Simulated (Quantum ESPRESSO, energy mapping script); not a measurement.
# NaFeO2: exchange couplings from total energies, part 2 of 2

Aim: the exchange couplings of NaFeO2 from the energies of a few collinear orders, and the ordering temperature that they give.

PBE with U = 4.5 eV on Fe d, ortho-atomic projectors; plane waves, U on orthogonalised atomic orbitals unless named otherwise, collinear spin, no spin–orbit coupling.

So far. Step 3 (Order 2: compensated +−, cell A of 8 atoms): The run ends antiferromagnetic, 90.98 meV a magnetic atom below the parallel order of its cell. Step 4 (Run 3 (parallel; cell B, 8 atoms)): The run ends ferromagnetic. For each magnetic atom its energy differs from the parallel run of the first cell by 0.01 meV, an error that one common reference would have brought in.

The database entry behind the starting cell differs from later determinations by our own check (an axis about 1.0 % short against later determinations), so it need not match the best structure at ambient conditions.

## 5. Compensated +− start in cell B (8 atoms)

Level of this step: PBE with U = 4.5 eV on Fe d, ortho-atomic projectors, GBRV potentials (Quantum ESPRESSO).

This order reverses 4 of the 6 neighbours at 3.02 Å and 2 of the 6 neighbours at 5.59 Å, counted for an average magnetic atom.

pw.in

```
&control
  calculation = 'scf'
  prefix = 'pw'
  outdir = './tmp/'
  pseudo_dir = './pseudo/'
  verbosity = 'low'
/
&system
  ibrav = 0
  nat = 8
  ntyp = 4
  ecutwfc = 45
  ecutrho = 360
  nbnd = 50
  occupations = 'smearing'
  smearing = 'fd'
  degauss = 0.00367493
  nspin = 2
  starting_magnetization(1) = 0.2500
  starting_magnetization(2) = -0.2500
/
&electrons
  conv_thr = 2.0e-08
  electron_maxstep = 120
  mixing_beta = 0.3
  mixing_mode = 'plain'
/
ATOMIC_SPECIES
  Fe1 55.8450 Fe.upf
  Fe2 55.8450 Fe.upf
  Na 22.9898 Na.upf
  O 15.9990 O.upf
CELL_PARAMETERS angstrom
  -3.01873774 0.00000000 0.00000000
  0.00000000 5.22860715 0.00000000
  1.50936887 -0.87143452 -5.31135646
ATOMIC_POSITIONS crystal
  Fe1 0.25000000 0.75000000 0.50000000
  Fe2 0.75000000 0.25000000 0.50000000
  Na 0.00000000 0.00000000 0.00000000
  Na 0.50000000 0.50000000 0.00000000
  O 0.83300000 0.61100000 0.66600000
  O 0.33300000 0.11100000 0.66600000
  O 0.66700000 0.88900000 0.33400000
  O 0.16700000 0.38900000 0.33400000
K_POINTS automatic
  7 4 7 0 0 0
HUBBARD {ortho-atomic}
U Fe1-3d 4.5
U Fe2-3d 4.5
```

Run with:

```console
$ OMP_NUM_THREADS=1 mpirun -n 4 pw.x -nk 4 -in pw.in > pw.out
```

Output:

```text
[banner, memory and clock lines left out]
Program PWSCF v.7.5 starts
[...]
unit-cell volume          =     565.7355 (a.u.)^3
     number of atoms/cell      =            8
[...]
number of electrons       =        74.00
     number of Kohn-Sham states=           50
     kinetic-energy cutoff     =      45.0000  Ry
     charge density cutoff     =     360.0000  Ry
[...]
The total energy is F=E-TS. E is the sum of the following terms:
     one-electron contribution =    -525.53847488 Ry
     hartree contribution      =     296.90040260 Ry
     xc contribution           =    -117.14302294 Ry
     ewald contribution        =    -474.90424145 Ry
     Hubbard energy            =       0.21170823 Ry
     total magnetization       =    -0.00 Bohr mag/cell
     absolute magnetization    =     8.97 Bohr mag/cell
     convergence has been achieved in  12 iterations
[key lines of the parts left out:]
!    total energy              =    -820.47362843 Ry
the Fermi energy is    10.6571 ev
```

Elapsed: 1.9 min, on 4 MPI ranks of Arm Neoverse V1, shared host; peak memory 0.97 GiB.

The run ends antiferromagnetic, 91.72 meV a magnetic atom below the parallel order of its cell.

## 6. Run 5 (parallel; cell C, 8 atoms)

The parallel order again, as the reference for this cell.

This run holds the same structure in another cell (b 5.229 → 3.019 Å, c 5.590 → 10.765 Å, α 99.0 → 81.9°, β 105.7 → 81.9°, γ 90.0 → 60.0°).

pw.in

```
&control
  calculation = 'scf'
  prefix = 'pw'
  outdir = './tmp/'
  pseudo_dir = './pseudo/'
  verbosity = 'low'
/
&system
  ibrav = 0
  nat = 8
  ntyp = 3
  ecutwfc = 45
  ecutrho = 360
  nbnd = 55
  occupations = 'smearing'
  smearing = 'fd'
  degauss = 0.00367493
  nspin = 2
  starting_magnetization(1) = 0.2500
/
&electrons
  conv_thr = 2.0e-08
  electron_maxstep = 120
  mixing_beta = 0.3
  mixing_mode = 'plain'
/
ATOMIC_SPECIES
  Fe 55.8450 Fe.upf
  Na 22.9898 Na.upf
  O 15.9990 O.upf
CELL_PARAMETERS angstrom
  1.50936887 -2.61430357 0.00000000
  3.01873774 0.00000000 0.00000000
  1.50936887 -0.87143452 10.62271293
ATOMIC_POSITIONS crystal
  Fe 0.75000000 0.75000000 0.75000000
  Fe 0.25000000 0.25000000 0.25000000
  Na 0.00000000 0.00000000 0.00000000
  Na 0.50000000 0.50000000 0.50000000
  O 0.61100000 0.61100000 0.16700000
  O 0.11100000 0.11100000 0.66700000
  O 0.88900000 0.88900000 0.33300000
  O 0.38900000 0.38900000 0.83300000
K_POINTS automatic
  8 8 8 0 0 0
HUBBARD {ortho-atomic}
U Fe-3d 4.5
```

Output:

```text
[banner, memory and clock lines left out]
Program PWSCF v.7.5 starts
[...]
unit-cell volume          =     565.7355 (a.u.)^3
     number of atoms/cell      =            8
[...]
number of electrons       =        74.00
     number of Kohn-Sham states=           55
     kinetic-energy cutoff     =      45.0000  Ry
     charge density cutoff     =     360.0000  Ry
[...]
The total energy is F=E-TS. E is the sum of the following terms:
     one-electron contribution =    -525.35944074 Ry
     hartree contribution      =     296.79038956 Ry
     xc contribution           =    -117.18485287 Ry
     ewald contribution        =    -474.90424139 Ry
     Hubbard energy            =       0.19799328 Ry
     total magnetization       =    10.00 Bohr mag/cell
     absolute magnetization    =    10.00 Bohr mag/cell
     convergence has been achieved in  12 iterations
[key lines of the parts left out:]
!    total energy              =    -820.46015217 Ry
the Fermi energy is    10.5868 ev
```

The job ended after 2.1 min (4 MPI ranks; peak memory 0.87 GiB).

The run ends ferromagnetic. For each magnetic atom its energy differs from the parallel run of the first cell by -0.04 meV, an error that one common reference would have brought in.

## 7. Order 6: compensated +−, cell C of 8 atoms

This order reverses 0 of the 6 neighbours at 3.02 Å and 6 of the 6 neighbours at 5.59 Å, counted for an average magnetic atom.

Changes to pw.in since step 6:

```diff
@@ -10,6 +10,6 @@
   nat = 8
-  ntyp = 3
+  ntyp = 4
   ecutwfc = 45
   ecutrho = 360
-  nbnd = 55
+  nbnd = 50
   occupations = 'smearing'
@@ -19,2 +19,3 @@
   starting_magnetization(1) = 0.2500
+  starting_magnetization(2) = -0.2500
 /
@@ -27,3 +28,4 @@
 ATOMIC_SPECIES
-  Fe 55.8450 Fe.upf
+  Fe1 55.8450 Fe.upf
+  Fe2 55.8450 Fe.upf
   Na 22.9898 Na.upf
@@ -35,4 +37,4 @@
 ATOMIC_POSITIONS crystal
-  Fe 0.75000000 0.75000000 0.75000000
-  Fe 0.25000000 0.25000000 0.25000000
+  Fe1 0.75000000 0.75000000 0.75000000
+  Fe2 0.25000000 0.25000000 0.25000000
   Na 0.00000000 0.00000000 0.00000000
@@ -46,2 +48,3 @@
 HUBBARD {ortho-atomic}
-U Fe-3d 4.5
+U Fe1-3d 4.5
+U Fe2-3d 4.5
```

Output:

```text
[banner, memory and clock lines left out]
Program PWSCF v.7.5 starts
[...]
unit-cell volume          =     565.7355 (a.u.)^3
     number of atoms/cell      =            8
[...]
number of electrons       =        74.00
     number of Kohn-Sham states=           50
     kinetic-energy cutoff     =      45.0000  Ry
     charge density cutoff     =     360.0000  Ry
[...]
The total energy is F=E-TS. E is the sum of the following terms:
     one-electron contribution =    -525.35954633 Ry
     hartree contribution      =     296.78940591 Ry
     xc contribution           =    -117.18412138 Ry
     ewald contribution        =    -474.90424139 Ry
     Hubbard energy            =       0.19814094 Ry
     total magnetization       =    -0.00 Bohr mag/cell
     absolute magnetization    =     9.98 Bohr mag/cell
     convergence has been achieved in  11 iterations
[key lines of the parts left out:]
!    total energy              =    -820.46036226 Ry
the Fermi energy is    10.5917 ev
```

Wall time 2.2 min (4 MPI ranks); peak memory 0.89 GiB.

The run ends antiferromagnetic, 1.43 meV a magnetic atom below the parallel order of its cell.

## 8. Mapping onto a Heisenberg model

Each energy difference is a sum of couplings weighted by the pairs that the order reverses. A few near shells are fitted to the differences by least squares. Energies are those extrapolated to zero occupation width, not the free energies F.

The orders side by side; each is measured from the parallel order in the same cell and on the same mesh:

| order | atoms | energy (meV a magnetic atom) | moments (μB) | moments kept as typed | opposed neighbours at 3.02, 5.59 Å |
| --- | --- | --- | --- | --- | --- |
| parallel in cell A | 8 | 0.00 | 3.94 | yes | 0, 0 |
| compensated +− in cell A | 8 | -90.98 | 3.89 | yes | 4, 4 |
| parallel in cell B | 8 | 0.00 | 3.94 | yes | 0, 0 |
| compensated +− in cell B | 8 | -91.72 | 3.89 | yes | 4, 2 |
| parallel in cell C | 8 | 0.00 | 3.94 | yes | 0, 0 |
| compensated +− in cell C | 8 | -1.43 | 3.94 | yes | 0, 6 |

The Heisenberg fit (each pair counts twice, positive J is ferromagnetic):

| pair | distance (Å) | neighbours | J (meV) |
| --- | --- | --- | --- |
| Fe–Fe | 3.02 | 6 | -11.3 |
| Fe–Fe | 5.59 | 6 | -0.103 |

These orders cannot tell some unfitted shells from fitted ones: the value at 3.02 Å holds J(3.02) + J(5.23) + 2 J(7.99) and the value at 5.59 Å holds J(5.59) + 2 J(7.03); other unfitted shells add to the values wholly or in part. No temperature is drawn.

Adding the shell at 6.35 Å gives -11, -0.043 and -0.076 meV, an exact solve that tests nothing.

The script's first fit took in one more shell; these couplings were computed anew from the same energies.

Limits of this fit: it ranks the two lowest orders otherwise than their energies do.

## 9. Summary of results

- lowest order tried: compensated +− in cell B
- largest fitted value (a combination of shells), Fe–Fe at 3.02 Å: -11.3 meV

**Reading.** Of the orders tried, NaFeO2 prefers the order “compensated +− in cell B” under PBE+U (4.5 eV), QE, GBRV, with 4 of 6 neighbours at 3.02 Å and 2 of 6 neighbours at 5.59 Å opposed. Orders that were not tried, spirals among them, may lie lower. The largest fitted value is -11 meV, at 3.02 Å. It is a combination of shells that these orders cannot split, so neither its size nor its sign can be laid on that pair alone. The orders also reverse pairs at 5.23 and 6.35 Å, which are not fitted, so the fitted values hold their part too. No fitted order reverses the pairs at 6.04 Å, so their coupling is unknown and is set to zero in the model. With 3 differences for 2 couplings the fit misses by 0.58 meV at most, a small part of the spread. Taking in the shell at 6.35 Å as well gives -11, -0.043 and -0.076 meV. The shorter fit, which has an equation to spare, is the one used. In the fitted orders moments change by up to 1.3 % against the parallel run of the same cell, so their size stays put. With a near shell that the orders cannot separate, no temperature is given.

[Logs and program files are shortened in this print: banners, set-up blocks, solver, clock and traceback lines can be left out without a mark of their own.]

[Logs are printed without paths, hosts, clocks, repeated set-up lines and the standing remarks that a program may print on its own settings, such as how far it seeks lower states.]

[Hosts, paths, dates, database ids (printed as entryN), source tags and the programs' standing remarks are cut or masked in the printed files.]

[Where a cell is said to come from a database of computed structures, the database is the Materials Project.]
